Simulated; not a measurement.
# O_i (6-fold void) in HfO2 (P2_1/c), charge 0

Wanted: the geometry of O_i (6-fold void) at charge 0 in HfO2 (P2_1/c), and the states that it brings. We take a cell of 96 host atoms with 1 O put in.

Main program and level: unnamed code; plane-wave PAW DFT, r2SCAN; relaxation and single points of a defect supercell.

## (1) Set-up

The cell holds 97 atoms: 32 Hf and 65 O. Cell: a = 10.229 Å, b = 10.363 Å, c = 10.593 Å, α = 90.0°, β = 99.5°, γ = 90.0°. It derives from HfO2 (space group P2_1/c). Nearest the centre at fractional (0.435, 0.235, 0.483): O97 at 0.00 Å, O11 at 2.00 Å, Hf15 at 2.02 Å, O19 at 2.02 Å, O60 at 2.04 Å, O22 at 2.13 Å, O69 at 2.21 Å, O5 at 2.58 Å.

Known beforehand: the electronic dielectric constant, principal values (4.69, 5.07, 5.10), and the static one, principal values (14.94, 18.84, 20.97), from a response run on this crystal (DFPT, PBEsol) at that run's own cell.

The cell's shortest repeat is 10.2 Å.

## (2) Relaxation, r2SCAN

Each atom starts 0.05 Å or so off its site in a random direction. Forces are taken at one point at (¼, ¼, ¼).

The input, q0.relax/input.yaml:

```yaml
crystal:
  lattice:
    - [5.1147261, 0.0, 0.00439019]
    - [0.0, 5.18131446, 0.0]
    - [-0.87521973, 0.0, 5.22383692]
  atoms:
    - { symbol: Hf, position: [0.27617736, 0.45817268, 0.70826145] }
    - { symbol: Hf, position: [0.72382264, 0.95817268, 0.79173855] }
    - { symbol: Hf, position: [0.72382264, 0.54182732, 0.29173855] }
    - { symbol: Hf, position: [0.27617736, 0.04182732, 0.20826145] }
    - { symbol: O, position: [0.44799702, 0.74237159, 0.97842199] }
    - { symbol: O, position: [0.55200298, 0.24237159, 0.52157801] }
    - { symbol: O, position: [0.55200298, 0.25762841, 0.02157801] }
    - { symbol: O, position: [0.44799702, 0.75762841, 0.47842199] }
    - { symbol: O, position: [0.06994267, 0.3334755, 0.34426316] }
    - { symbol: O, position: [0.93005733, 0.8334755, 0.15573684] }
    - { symbol: O, position: [0.93005733, 0.6665245, 0.65573684] }
    - { symbol: O, position: [0.06994267, 0.1665245, 0.84426316] }
  supercell: [2, 2, 2]
  defects:
    - { interstitial: { symbol: O, position: [0.434648, 0.235182, 0.483403] } }
basis:
  ecutwfc: 500
  xc_grid: 2
hamiltonian:
  xc: r2scan
  pseudopotentials: { kind: paw, paw: { folder: soft_1 } }
kpoints:
  mp_grid: { grid: [1, 1, 1], shift: [0.25, 0.25, 0.25] }
scf:
  occupations: { method: fixed }
  max_iter: 100
output:
  forces: true
  charged_corrections:
    epsilon: [[5.04, 0.0, 0.14], [0.0, 5.07, 0.0], [0.14, 0.0, 4.75]]
    static_epsilon: [[20.65, 0.0, 1.35], [0.0, 18.84, 0.0], [1.35, 0.0, 15.26]]
relax:
  f_tol: 0.02
  max_steps: 80
  random_displacement: { amplitude: 0.05, seed: 5899 }
checkpoint:
  write: "../q0.relax.run"
  compress: false
  write_wavefunctions: true
  write_every: 100000
```

Run with:

```sh
> dft run input.yaml --threads 5 --pin off --max-ram 37683MiB --backend cuda --events-out ev --progress --plain --runs-dir out
```

Numbers of over 12 decimals in the logs are rounded to 6 here.

The program printed:

```text
[... repeated set-up lines and file paths are left out, and long positions are rounded to six places ...]
Engine: dft, x86_64-unknown-linux-gnu
Pseudopotentials: kind: paw
Pseudopotential: Hf, paw, valence charge 26, recommended cutoff 500 eV (meta_gga), soft_1/Hf.paw
Pseudopotential: O, paw, valence charge 6, recommended cutoff 500 eV (meta_gga), soft_1/O.paw
Functional definition: r2SCAN
  parameter k0 = 0.174
  parameter k1 = 0.065
  parameter a1 = 4.9479
  exchange = r2scan_x(k0 = k0, k1 = k1, a1 = a1)
  correlation = r2scan_c
device memory: the entry about to start is reckoned to put 7.4 GiB on a device that reports 67.2 GiB free
GPU FFT provider: cuFFT
GPU libraries: cuBLAS 13.8.2, cuFFT 12.4.0, cuSOLVER 12.3.4
Crystal: 97 atoms, lattice volume = 1107.655 Å³
Basis set: ecut = 500 eV, 28081 PW (Γ), exchange–correlation on 150×160×160 points (8 copies of the dense FFT grid, shifted against one another)
Bands: 734, of which v1, the nominal top of the filled ones, is band 611 counted from 1 (610 counted from 0)
Symmetry: 1 space group operations
k-points: 1
Non-local potential: Hf, projectors of the file, l = 0: 3, l = 1: 2, l = 2: 2, l = 3: 3
Non-local potential: O, projectors of the file, l = 0: 2, l = 1: 2, l = 2: 1
PAW form: soft (Blöchl's): semilocal exchange-correlation on the pseudo side does not see the compensation charge
PAW frozen core: Hf, regenerated for the run's functional (the file was generated under x = pbe(κ = 0.804, μ = 0.219515), c = pbe(β = 0.066725))
PAW frozen core: O, regenerated for the run's functional (the file was generated under x = pbe(κ = 0.804, μ = 0.219515), c = pbe(β = 0.066725))
PAW one-centre angular grid: Hf, 974 points (default); XC on 224 Gauss nodes
PAW one-centre angular grid: O, 302 points (default); XC on 160 Gauss nodes
Initial density: superposition of atomic densities (chi_scale 0.1, normalization cell, long waves kept (reshape's long-wave potential 0.32 eV rms))
Initial wavefunctions: pseudopotential atomic-orbital guess
GPU buffer pool allocated for 480000 grid points (all kernels)
GPU transforms: local potential: pruned to the plane-wave sphere, on 75×75×80; band sums: pruned to the plane-wave sphere, on 75×80×80
Functional: x = r2scan, c = r2scan; τ floored in thin density (d = 2e-4 eV/Å³)
SCF iter   1: F=—  HF=-540642.278052 eV  |F-HF|=—  |Δ(HF+E_count)|=         —  Δρ=9.84e-2  dr2=1.07e2  dr2_τ=5.97e0  ethr=3.10e-3  ⟨swp⟩=4.0  Hψ=1978  notcnv=0  defer=119
preconditioner: auto → Resta (q_TF=auto, 2.773 Å⁻¹)  ε∞=4.6  [insulator: Δε(μ)=0.173 eV  Ē_g=20.036 eV  n_scr=414 (ndim 8)  ℏωp=38.0 eV  f_vac=0.008  ε∞_Penn≈4.6]
SCF iter   2: F=—  HF=-540630.599727 eV  |F-HF|=—  |Δ(HF+E_count)|=    1.17e1  Δρ=5.29e-2  dr2=2.57e1  dr2_τ=2.82e0  ethr=3.10e-3  ⟨swp⟩=4.0  Hψ=1436  notcnv=0  defer=120
SCF iter   3: F=—  HF=-540628.018472 eV  |F-HF|=—  |Δ(HF+E_count)|=    2.58e0  Δρ=3.01e-2  dr2=8.91e0  dr2_τ=6.48e-1  ethr=2.10e-3  ⟨swp⟩=5.0  Hψ=1307  notcnv=0  defer=119
SCF iter   4: F=—  HF=-540627.558301 eV  |F-HF|=—  |Δ(HF+E_count)|=   4.60e-1  Δρ=1.30e-2  dr2=1.40e0  dr2_τ=1.86e-1  ethr=7.29e-4  ⟨swp⟩=3.0  Hψ=1431  notcnv=0  defer=119
SCF iter   5: F=—  HF=-540627.524765 eV  |F-HF|=—  |Δ(HF+E_count)|=   3.35e-2  Δρ=7.19e-3  dr2=4.94e-1  dr2_τ=4.21e-2  ethr=1.14e-4  ⟨swp⟩=3.0  Hψ=1104  notcnv=0  defer=121
SCF iter   6: F=—  HF=-540627.533167 eV  |F-HF|=—  |Δ(HF+E_count)|=   8.40e-3  Δρ=4.52e-3  dr2=1.80e-1  dr2_τ=1.80e-2  ethr=4.04e-5  ⟨swp⟩=3.0  Hψ=1301  notcnv=0  defer=121
SCF iter   7: F=—  HF=-540627.516959 eV  |F-HF|=—  |Δ(HF+E_count)|=   1.62e-2  Δρ=1.12e-3  dr2=1.66e-2  dr2_τ=1.45e-3  ethr=1.47e-5  ⟨swp⟩=3.0  Hψ=1102  notcnv=0  defer=121
SCF iter   8: F=—  HF=-540627.524100 eV  |F-HF|=—  |Δ(HF+E_count)|=   7.14e-3  Δρ=7.51e-4  dr2=4.82e-3  dr2_τ=3.69e-4  ethr=1.36e-6  ⟨swp⟩=3.0  Hψ=1103  notcnv=0  defer=121
SCF iter   9: F=—  HF=-540627.517563 eV  |F-HF|=—  |Δ(HF+E_count)|=   6.54e-3  Δρ=3.08e-4  dr2=9.28e-4  dr2_τ=8.25e-5  ethr=3.94e-7  ⟨swp⟩=2.0  Hψ=1099  notcnv=0  defer=119
SCF iter  10: F=—  HF=-540627.517950 eV  |F-HF|=—  |Δ(HF+E_count)|=   3.87e-4  Δρ=3.16e-4  dr2=8.66e-4  dr2_τ=8.13e-5  ethr=7.60e-8  ⟨swp⟩=3.0  Hψ=1228  notcnv=0  defer=119
SCF iter  11: F=—  HF=-540627.517774 eV  |F-HF|=—  |Δ(HF+E_count)|=   1.76e-4  Δρ=7.96e-5  dr2=5.30e-5  dr2_τ=5.46e-6  ethr=7.09e-8  ⟨swp⟩=2.0  Hψ=1099  notcnv=0  defer=119
SCF iter  12: F=-540627.517780 eV  HF=-540627.517777 eV  |F-HF|=2.54e-6  |Δ(HF+E_count)|=   3.64e-6  Δρ=2.47e-5  dr2=5.30e-6  dr2_τ=4.89e-7  ethr=8.18e-10  ⟨swp⟩=3.0  Hψ=2575  notcnv=0
SCF 1 converged in 12 iterations: F = -540627.517780 eV  dr2 = 5.30e-6
  greatest PAW one-centre occupation: 0.999 electrons in one spin orbital (limit 2), on the Hf atom at site 49 (counted from 0), in its partial waves of l = 3
relax step   1: F+E_penalty+E_count = -540627.51777973 eV  Δ(F+E_penalty+E_count) = +0.000e0 eV  max|allowed force component| = 2.954e0 eV/Å  Δτ_max = 0.0000 Å  (12 SCF iters, dr2 threshold 1.00e-5 eV, accepted)
[... the SCF cycles and remarks between the steps are left out from here to the last step ...]
relax step   2: F+E_penalty+E_count = -540630.54069134 eV  Δ(F+E_penalty+E_count) = -3.023e0 eV  max|allowed force component| = 8.928e-1 eV/Å  Δτ_max = 0.1977 Å  (8 SCF iters, dr2 threshold 1.00e-4 eV, accepted)
relax step   3: F+E_penalty+E_count = -540631.30768914 eV  Δ(F+E_penalty+E_count) = -7.670e-1 eV  max|allowed force component| = 9.863e-1 eV/Å  Δτ_max = 0.2000 Å  (8 SCF iters, dr2 threshold 4.98e-5 eV, accepted)
relax step   4: F+E_penalty+E_count = -540632.00719513 eV  Δ(F+E_penalty+E_count) = -6.995e-1 eV  max|allowed force component| = 1.659e0 eV/Å  Δτ_max = 0.1951 Å  (7 SCF iters, dr2 threshold 8.88e-5 eV, accepted)
relax step   5: F+E_penalty+E_count = -540632.60042920 eV  Δ(F+E_penalty+E_count) = -5.932e-1 eV  max|allowed force component| = 1.583e0 eV/Å  Δτ_max = 0.1942 Å  (6 SCF iters, dr2 threshold 1.00e-4 eV, accepted)
relax step   6: F+E_penalty+E_count = -540632.76137961 eV  Δ(F+E_penalty+E_count) = -1.610e-1 eV  max|allowed force component| = 2.588e0 eV/Å  Δτ_max = 0.1950 Å  (7 SCF iters, dr2 threshold 1.00e-4 eV, accepted)
relax step   7: F+E_penalty+E_count = -540632.94018774 eV  Δ(F+E_penalty+E_count) = -1.788e-1 eV  max|allowed force component| = 1.098e0 eV/Å  Δτ_max = 0.2000 Å  (6 SCF iters, dr2 threshold 1.00e-4 eV, accepted)
relax step   8: F+E_penalty+E_count = -540632.89728389 eV  Δ(F+E_penalty+E_count) = +4.290e-2 eV  max|allowed force component| = 1.249e0 eV/Å  Δτ_max = 0.2000 Å  (7 SCF iters, dr2 threshold 1.00e-4 eV, rejected (line search))
relax step   9: F+E_penalty+E_count = -540633.10124479 eV  Δ(F+E_penalty+E_count) = -1.611e-1 eV  max|allowed force component| = 4.131e-1 eV/Å  Δτ_max = 0.1000 Å  (10 SCF iters, accepted)
relax step  10: F+E_penalty+E_count = -540633.13760329 eV  Δ(F+E_penalty+E_count) = -3.636e-2 eV  max|allowed force component| = 3.007e-1 eV/Å  Δτ_max = 0.0975 Å  (6 SCF iters, dr2 threshold 2.41e-5 eV, accepted)
relax step  11: F+E_penalty+E_count = -540633.19517850 eV  Δ(F+E_penalty+E_count) = -5.758e-2 eV  max|allowed force component| = 2.427e-1 eV/Å  Δτ_max = 0.1500 Å  (7 SCF iters, dr2 threshold 1.28e-5 eV, accepted)
relax step  12: F+E_penalty+E_count = -540633.27131691 eV  Δ(F+E_penalty+E_count) = -7.614e-2 eV  max|allowed force component| = 3.788e-1 eV/Å  Δτ_max = 0.1951 Å  (7 SCF iters, dr2 threshold 3.12e-5 eV, accepted)
relax step  13: F+E_penalty+E_count = -540633.30616851 eV  Δ(F+E_penalty+E_count) = -3.485e-2 eV  max|allowed force component| = 7.909e-1 eV/Å  Δτ_max = 0.1954 Å  (6 SCF iters, dr2 threshold 9.34e-5 eV, accepted)
relax step  14: F+E_penalty+E_count = -540633.34724892 eV  Δ(F+E_penalty+E_count) = -4.108e-2 eV  max|allowed force component| = 2.531e-1 eV/Å  Δτ_max = 0.2000 Å  (6 SCF iters, dr2 threshold 1.00e-4 eV, accepted)
relax step  15: F+E_penalty+E_count = -540633.36282766 eV  Δ(F+E_penalty+E_count) = -1.558e-2 eV  max|allowed force component| = 1.528e-1 eV/Å  Δτ_max = 0.1004 Å  (7 SCF iters, dr2 threshold 6.56e-6 eV, accepted)
relax step  16: F+E_penalty+E_count = -540633.36475779 eV  Δ(F+E_penalty+E_count) = -1.930e-3 eV  max|allowed force component| = 5.592e-2 eV/Å  Δτ_max = 0.0138 Å  (5 SCF iters, dr2 threshold 2.39e-6 eV, accepted)
relax step  17: F+E_penalty+E_count = -540633.36504515 eV  Δ(F+E_penalty+E_count) = -2.874e-4 eV  max|allowed force component| = 1.211e-2 eV/Å  Δτ_max = 0.0108 Å  (6 SCF iters, dr2 threshold 4.19e-7 eV, accepted)
iter 1 solved again at ethr=7.63e-12 eV; its pass at ethr=3.10e-3 eV (dr2=9.33e-8 eV) is discarded
SCF iter   1: F=—  HF=-540633.365045 eV  |F-HF|=—  |Δ(HF+E_count)|=         —  Δρ=3.34e-6  dr2=9.31e-8  dr2_τ=1.06e-8  ethr=7.63e-12  ⟨swp⟩=2.0  Hψ=2526  notcnv=0  defer=119
SCF iter   2: F=-540633.365045 eV  HF=-540633.365045 eV  |F-HF|=4.66e-9  |Δ(HF+E_count)|=   6.98e-9  Δρ=1.58e-6  dr2=2.40e-8  dr2_τ=2.29e-9  ethr=7.62e-12  ⟨swp⟩=4.0  Hψ=2368  notcnv=0
SCF 18 converged in 2 iterations: F = -540633.365045 eV  dr2 = 2.40e-8
relax step  18: F+E_penalty+E_count = -540633.36504518 eV  Δ(F+E_penalty+E_count) = -3.318e-8 eV  max|allowed force component| = 1.205e-2 eV/Å  Δτ_max = 0.0000 Å  (2 SCF iters, accepted)
NSCF: frozen V_eff on 1 k-points
the band table was solved once a step of the walk had ended and its energy, with any forces and stress, was formed, with the checks that follow a solve (2982 applications of the Hamiltonian). They found nothing against the state; [...]
iter 1 solved again at ethr=1.97e-12 eV; its pass at ethr=3.10e-3 eV (dr2=2.41e-8 eV) is discarded
SCF iter   1: F=—  HF=-540633.365045 eV  |F-HF|=—  |Δ(HF+E_count)|=         —  Δρ=1.58e-6  dr2=2.40e-8  dr2_τ=2.29e-9  ethr=1.97e-12  ⟨swp⟩=2.0  Hψ=2650  notcnv=0
SCF iter   2: F=-540633.365045 eV  HF=-540633.365045 eV  |F-HF|=3.38e-9  |Δ(HF+E_count)|=   4.77e-9  Δρ=9.99e-7  dr2=1.13e-8  dr2_τ=4.87e-10  ethr=1.97e-12  ⟨swp⟩=3.0  Hψ=1960  notcnv=0
SCF 19 converged in 2 iterations: F = -540633.365045 eV  dr2 = 1.13e-8
NSCF: frozen V_eff on 1 k-points
the band table was solved once a step of the walk had ended and its energy, with any forces and stress, was formed, with the checks that follow a solve (2236 applications of the Hamiltonian). They found nothing against the state; [...]
SCF converged after 2 iterations
Free energy (F): -540633.365045 eV
Harris-Foulkes:  -540633.365045 eV  (|F-HF|=3.38e-9)
Internal energy: -540633.365045 eV  (E = F + TS)
E sigma→0 (E₀):  -540633.365045 eV
Fermi energy:    12.759856 eV
--- Per-component energies (eV) ---
  E_band       = -2142.872905
  E_kinetic    = 24034.370883
  E_local      = -236177.295608  (includes V_loc(G=0)·N_el)
  E_nonlocal   = 5325.988841
  E_hartree    = 112285.848485
  E_xc         = -12703.966465
  E_vxc        = -15650.352841  (∫ρ·V_xc dr)
  E_paw        = -257867.951560  (= ΣΔE_a)
  E_vpaw       = -5113.997017  (= ΣTr[D̂ρ^β])
  E_aug_tail   = 0.020422  (compensation charges beyond the density's cutoff)
  E_vtau       = 866.696615  (kinetic-family band-sum trace: ∫τ·v_τ [+ j·A + Jᵃ·Aᵃ] dr)
  E_ewald      = -175538.593602
  E_core_change = 8.213559  (= ΣΔE_core)
  E_smearing   = -0.000000  (= −TS)
  E_closure    = -0.000000  (closes the sum)
  Σ components = -540633.365045   (vs F -540633.365045, Δ=0.00e0)
--- Forces (eV/Å), atoms counted from 1 ---
  atom   1  Hf     0.00340523     0.00256906    -0.00152225
  atom   2  Hf     0.00705365     0.00145944    -0.00429517
  [... 2 atoms left out ...]
  atom   5  O     -0.00471834    -0.00282883     0.00999090
  [... 5 atoms left out ...]
  atom  11  O      0.00269099    -0.00566901    -0.00474952
  [... 3 atoms left out ...]
  atom  15  Hf    -0.00436508    -0.00107403    -0.00720829
  [... 3 atoms left out ...]
  atom  19  O      0.00018734    -0.00003979     0.00302668
  [... 2 atoms left out ...]
  atom  22  O      0.00252191    -0.00518620    -0.00179853
  [... 26 atoms left out ...]
  atom  49  Hf    -0.01204943     0.00601117    -0.00180027
  [... 10 atoms left out ...]
  atom  60  O      0.00140663    -0.00152777     0.00376016
  [... 8 atoms left out ...]
  atom  69  O      0.00234014    -0.00138851     0.00147882
  [... 27 atoms left out ...]
  atom  97  O     -0.00125712     0.00283599     0.00820929
  max |Σ_I F_I| component: 2.84e-3 eV/Å
--- Band table (eV) ---
  k-point 0: bands = ["-49.5145", "-49.4800", "-49.4369", "-49.3318", [... 726 left out ...] "21.9421", "21.9691", "21.9823", "22.0196"]
--- Relaxed structure (18 steps of the walk, 17 accepted, 0 SCFs on fresh bases) ---
  F+E_penalty+E_count = -540633.36504518 eV   max|allowed force component| = 1.205e-2 eV/Å
  atoms:
    - { symbol: Hf, position: [0.137952, 0.226957, 0.353339] }
    - { symbol: Hf, position: [0.358839, 0.476917, 0.391250] }
    [... 2 atoms left out ...]
    - { symbol: O, position: [0.227381, 0.370578, 0.488623] }
    [... 5 atoms left out ...]
    - { symbol: O, position: [0.467130, 0.337448, 0.315410] }
    [... 3 atoms left out ...]
    - { symbol: Hf, position: [0.359084, 0.263259, 0.651642] }
    [... 3 atoms left out ...]
    - { symbol: O, position: [0.273770, 0.127788, 0.510217] }
    [... 2 atoms left out ...]
    - { symbol: O, position: [0.439829, 0.462482, 0.627998] }
    [... 26 atoms left out ...]
    - { symbol: Hf, position: [0.637747, 0.228943, 0.351125] }
    [... 10 atoms left out ...]
    - { symbol: O, position: [0.533291, 0.086134, 0.422462] }
    [... 8 atoms left out ...]
    - { symbol: O, position: [0.531748, 0.156591, 0.679322] }
    [... 27 atoms left out ...]
    - { symbol: O, position: [0.486629, 0.365773, 0.542995] }
```

Run time: 44 s. Hardware: 1 × NVIDIA H100 80GB HBM3 with 5 threads of AMD EPYC 7R13 (Zen 3), shared host; peak memory 2.7 GiB.

The steps of the relaxation:

```csv
step,energy less that of the first step (eV),largest force component (eV/Å)
1,0.0000,2.9542
2,-3.0229,0.8928
3,-3.7899,0.9863
4,-4.4894,1.6593
5,-5.0826,1.5829
6,-5.2436,2.5875
7,-5.4224,1.0980
8,-5.3795,1.2486
9,-5.5835,0.4131
10,-5.6198,0.3007
11,-5.6774,0.2427
12,-5.7535,0.3788
13,-5.7884,0.7909
14,-5.8295,0.2531
15,-5.8450,0.1528
16,-5.8470,0.0559
17,-5.8473,0.0121
18,-5.8473,0.0120
```

Relaxation step 8 was tried and not accepted.

The atoms that moved most (Å, from the sites as typed, ahead of the random displacement):

```csv
atom,dx,dy,dz,length
O97,0.428,1.354,0.625,1.551
O22,-0.345,0.475,0.525,0.787
O93,0.099,0.132,-0.053,0.174
O23,-0.048,-0.126,0.075,0.154
O11,0.044,0.044,-0.129,0.143
O69,-0.045,-0.104,0.077,0.137
Hf15,-0.038,-0.079,0.062,0.107
O96,0.020,-0.042,-0.056,0.073
```

The largest force component ends at 0.0120 eV/Å, within the tolerance of 0.02 eV/Å. The energy fell by 5.85 eV, counted from the randomly displaced start.

Neighbours of O97 at the end:

```csv
atom,distance (Å)
O22,1.479
Hf15,2.156
Hf2,2.220
Hf88,2.261
O11,2.404
O69,2.604
O5,2.620
O84,2.630
O53,2.639
```

Among the atoms that came to bonding distance: O22–O97 1.48 Å (from 2.13).

(Part 1 of 2 ends here.)

[Logs are printed without paths, hosts, clocks, repeated set-up lines and the standing remarks that a program may print on its own settings, such as how far it seeks lower states.]

[Hosts, paths, dates, database ids (printed as entryN), source tags and the programs' standing remarks are cut or masked in the printed files.]

[A defect's name tells the site on which it was built; relaxed atoms can leave that site.]

[For some hosts the program warned that the k-mesh of the response run may be too coarse for force constants and the static dielectric constant; such warnings are not shown here.]
